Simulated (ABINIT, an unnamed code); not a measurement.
# Excitons of Sr3AsN (Pm-3m): kernels and approximations, part 2 of 2

Aim: the absorption spectrum of Sr3AsN (Pm-3m) with electron-hole interaction, and what each part of the kernel does.

ABINIT 10.8.3 and the unnamed code; PBEsol and many-body steps on it, plane waves. Known limits of the many-body steps: not at the basis limit; screening runs away on this mesh; no spin-orbit coupling; coarse k mesh; bindings not settled in the k mesh.

So far. Step 8 (Dielectric constant by perturbation theory): The field response gives a mean ε∞ of 10.34, which the model screening below takes as its input. Step 10 (Empty states on the mesh, 4×4×4 mesh, 46 bands): On this mesh the gap is 0.663 eV.

## Step 11: Denser, shifted k mesh (4×4×4) (continued)

Mean over the three Cartesian directions of q; broadening 0.15 eV; transition window only. Limits: finite bands, cutoff and mesh; no spin-orbit coupling; exciton not shown settled in the k mesh. ε₂ against photon energy; read off at these points:

| photon energy (eV) | BSE | no electron-hole interaction | Kohn-Sham, no shift |
| --- | --- | --- | --- |
| 0.000 | 0 | 0 | 0 |
| 0.250 | 0.420 | 0.208 | 0.285 |
| 0.500 | 1.69 | 0.616 | 0.997 |
| 0.750 | 2.96 | 2.12 | 2.58 |
| 1.000 | 2.84 | 2.89 | 2.82 |
| 1.250 | 3.48 | 2.53 | 2.58 |
| 1.500 | 6.68 | 3.67 | 4.98 |
| 1.750 | 8.39 | 6.05 | 6.86 |
| 2.000 | 7.91 | 7.39 | 7.05 |
| 2.250 | 9.26 | 7.46 | 8.11 |
| 2.300 | 9.32 | 7.76 | 8.42 |
| 2.500 | 8.34 | 8.87 | 8.79 |
| 2.750 | 7.80 | 7.99 | 7.87 |
| 3.000 | 8.17 | 8.43 | 8.74 |
| 3.250 | 8.10 | 9.05 | 8.96 |
| 3.500 | 8.93 | 9.27 | 10.1 |
| 3.750 | 9.34 | 11.1 | 11.2 |
| 3.800 | 9.36 | 11.2 | 11.4 |
| 3.850 | 9.20 | 11.2 | 11.5 |
| 3.950 | 8.56 | 11.5 | 11.1 |
| 4.000 | 8.09 | 11.5 | 10.6 |
| 4.250 | 6.36 | 8.56 | 7.61 |
| 4.500 | 6.40 | 7.52 | 8.04 |
| 4.750 | 4.51 | 7.57 | 6.11 |
| 5.000 | 3.84 | 4.74 | 4.19 |
| 5.250 | 3.15 | 3.53 | 3.19 |
| 5.500 | 3.14 | 3.16 | 3.29 |
| 5.750 | 3.22 | 3.53 | 3.62 |
| 6.000 | 3.07 | 3.39 | 3.11 |
| 6.250 | 3.18 | 2.88 | 2.82 |
| 6.500 | 3.28 | 2.76 | 2.76 |
| 6.750 | 3.66 | 2.93 | 3.06 |

## Step 12: Empty states on the mesh, 4×4×4 mesh, 46 bands

This step: DFT, PBEsol, plane waves, norm-conserving pseudopotentials.

run.abi reads:

```
acell 3*1.0 Angstrom
rprim 
  5.095669390000 0.000000000000 0.000000000000
  0.000000000000 5.095669390000 0.000000000000
  0.000000000000 0.000000000000 5.095669390000
ntypat 3
znucl 38 33 7
natom 5
typat 1 1 1 2 3
xred 
  0.000000000000 0.500000000000 0.500000000000
  0.500000000000 0.000000000000 0.500000000000
  0.500000000000 0.500000000000 0.000000000000
  0.000000000000 0.000000000000 0.000000000000
  0.500000000000 0.500000000000 0.500000000000
pp_dirpath "pseudos"
pseudos "Sr.upf, As.upf, N.upf"
ecut 44
ngkpt 4 4 4
nshiftk 1
shiftk 0.11 0.21 0.31
kptopt 3
chksymbreak 0
iscf -2
irdden 1
istwfk *1
nband 46
nbdbuf 4
tolwfr 1e-09
nstep 60
prtvol 0
indata_prefix "in"
outdata_prefix "out"
tmpdata_prefix "tmp"
```

On the command line:

```sh
> OMP_NUM_THREADS=1 mpirun -n 4 abinit run.abi > log
```

Numbers from this step:

- gap: 0.6629 eV
- k of the valence top: 0.0275, 0.0525, 0.0775
- k of the conduction bottom: 0.0275, 0.0525, 0.0775
- least direct gap: 0.6629 eV
- k points computed: 64
- lowest point of the top converged band, above the valence top: 5.962 eV

On this mesh the gap is 0.663 eV.

## Step 13: Denser, shifted k mesh (4×4×4)

This step: Bethe-Salpeter equation on PBEsol with a scissors shift, plane waves, norm-conserving pseudopotentials.

Edit run.abi of step 12 so:

```diff
@@ -23,10 +23,23 @@
 chksymbreak 0
-iscf -2
+istwfk *1
+occopt 1
+irdwfk 1
+optdriver 99
+bs_calctype 1
+mbpt_sciss 0.105 eV
+bs_loband 24
+nband 41
+bs_exchange_term 1
+bs_coulomb_term 21
+bs_coupling 0
+bs_algorithm 2
+bs_freq_mesh 0 7 0.05 eV
+zcut 0.15 eV
+ecuteps 3
+ecutwfn 22
+inclvkb 2
+mdf_epsinf 10.34
 irdden 1
-istwfk *1
-nband 46
-nbdbuf 4
-tolwfr 1e-09
-nstep 60
-prtvol 0
+bs_haydock_niter 300
+bs_haydock_tol -0.02 0
 indata_prefix "in"
```

Elapsed: 9.8 min, on 4 MPI ranks; peak memory 3.6 GiB.

Numbers from this step:

| Item | Value |
| --- | --- |
| direct gap of the transition levels | 0.7679 eV |
| transitions in the window | 4608 |
| Coulomb term of one mesh cell | 0.1940 eV |

## Step 14: Window without empty bands

Edit run.abi of step 13 so:

```diff
@@ -18,6 +18,6 @@
 ecut 44
-ngkpt 4 4 4
+ngkpt 2 2 2
 nshiftk 1
-shiftk 0.11 0.21 0.31
-kptopt 3
+shiftk 0 0 0
+kptopt 1
 chksymbreak 0
@@ -30,16 +30,13 @@
 bs_loband 24
-nband 41
+nband 29
 bs_exchange_term 1
-bs_coulomb_term 21
+bs_coulomb_term 11
 bs_coupling 0
-bs_algorithm 2
-bs_freq_mesh 0 7 0.05 eV
+bs_algorithm 1
+bs_freq_mesh 0 4 0.05 eV
 zcut 0.15 eV
-ecuteps 3
+ecuteps 3.6
 ecutwfn 22
 inclvkb 2
-mdf_epsinf 10.34
-irdden 1
-bs_haydock_niter 300
-bs_haydock_tol -0.02 0
+irdscr 1
 indata_prefix "in"
```

Elapsed: 2.1 s, on 4 MPI ranks; peak memory 0.05 GiB.

The run stopped with an error after 2.1 s.

The program's words: BSp%nbnds cannot be smaller than homo while BSp%nbnds = 29 and Dtset%nelect =    58.00

The fault put into this input: window without empty bands.

## Step 15: The runs together

Times are wall times on 4 MPI ranks of Arm Neoverse V2, shared host, good to a factor of about two.

| run | mesh | transitions | broadening (eV) | direct gap (eV) | lowest state (eV) | binding (eV) | mesh cell's term (eV) | tallest peak (eV) | height | time |
| --- | --- | --- | --- | --- | --- | --- | --- | --- | --- | --- |
| excitons | 2×2×2 | 528 | 0.15 | 0.508 | 0.518 | -0.010 | 0.023 | 0.50 | 234 | 16 s |
| triplet (no exchange term) | 2×2×2 | 288 | 0.15 | 0.508 | 0.495 | 0.013 | 0.023 | - | - | 7.8 s |
| beyond Tamm-Dancoff | 2×2×2 | 288 | 0.15 | 0.508 | 0.520 | -0.012 | 0.023 | 0.50 | 224 | 11 s |
| model screening | 2×2×2 | 528 | 0.15 | 0.508 | - | - | 0.388 | 0.20 | 206 | 16 s |
| denser, shifted k mesh (4×4×4) | 4×4×4 | 4608 | 0.15 | 0.768 | - | - | 0.194 | 3.80 | 9.36 | 9.7 min |
| denser, shifted k mesh (4×4×4) | 4×4×4 | 4608 | 0.15 | 0.768 | - | - | 0.194 | 3.80 | 9.36 | 9.8 min |

## Step 16: Outcome

```json
{"excitons": "lowest state 0.518 eV (not settled in the k mesh)", "triplet (no exchange term)": "lowest state 0.495 eV (not settled in the k mesh)", "beyond Tamm-Dancoff": "lowest state 0.520 eV (not settled in the k mesh)", "model screening": "tallest peak 0.2 eV", "denser, shifted k mesh (4×4×4)": "tallest peak 3.8 eV"}
```

**Reading.** On the 2×2×2 mesh the lowest exciton lies at 0.518 eV, -0.010 eV below the direct gap; one cell of the mesh carries a screened Coulomb term of 0.02 eV, so this binding is not shown settled. Triplet (no exchange term), against «excitons (2×2×2)»: the lowest state moves by −0.023 eV (keys changed: nband, bs_exchange_term and bs_freq_mesh). Triplets are dark. Beyond Tamm-Dancoff, against «excitons (2×2×2)»: the lowest state stays within 0.01 eV (keys changed: nband, bs_coupling and bs_freq_mesh). Model screening, against «excitons (2×2×2)»: the tallest peak goes from 0.50 eV to 0.20 eV (keys changed: bs_coulomb_term, bs_algorithm, irdscr, mdf_epsinf, irdden, bs_haydock_niter and bs_haydock_tol). Denser, shifted k mesh (4×4×4), against «model screening (2×2×2)»: the tallest peak goes from 0.20 eV to 3.80 eV (keys changed: ngkpt, shiftk, kptopt, nband, ecuteps and the band window). Denser, shifted k mesh (4×4×4), against «denser, shifted k mesh (4×4×4)»: the tallest peak stays. For «beyond Tamm-Dancoff» the program prints the energy to 0.01 eV alone, so further digits and smaller shifts mean nothing. Lines within a few meV of each other can be one level split by numerical noise, or distinct levels. Screening is static and electronic alone, and only transitions inside the band window count. The 2×2×2 mesh is coarse for this cell, which bears on the long-range parts of exchange and screening. The many-body steps are scalar-relativistic: spin-orbit coupling is not in them.

[Paths, hosts, dates, memory and timing lines, banners, echoed tables and standing remarks are left out of the program output.]

[Logs are printed without paths, hosts, clocks, repeated set-up lines and the standing remarks that a program may print on its own settings, such as how far it seeks lower states.]

[Runs of the session that timed out or met a known fault of the program may be left out.]

[Hosts, paths, dates, database ids (printed as entryN), source tags and the programs' standing remarks are cut or masked in the printed files.]

[G0W0 gaps are taken among the corrected bands and points alone; a level outside them can change the order at an edge.]

[Where the unnamed code stands beside ABINIT at settings called matched, ABINIT's density can come from a denser mesh and the files from another edition; pairs whose starting gaps differed by over 0.03 eV were left out, so agreement reads better than it is.]
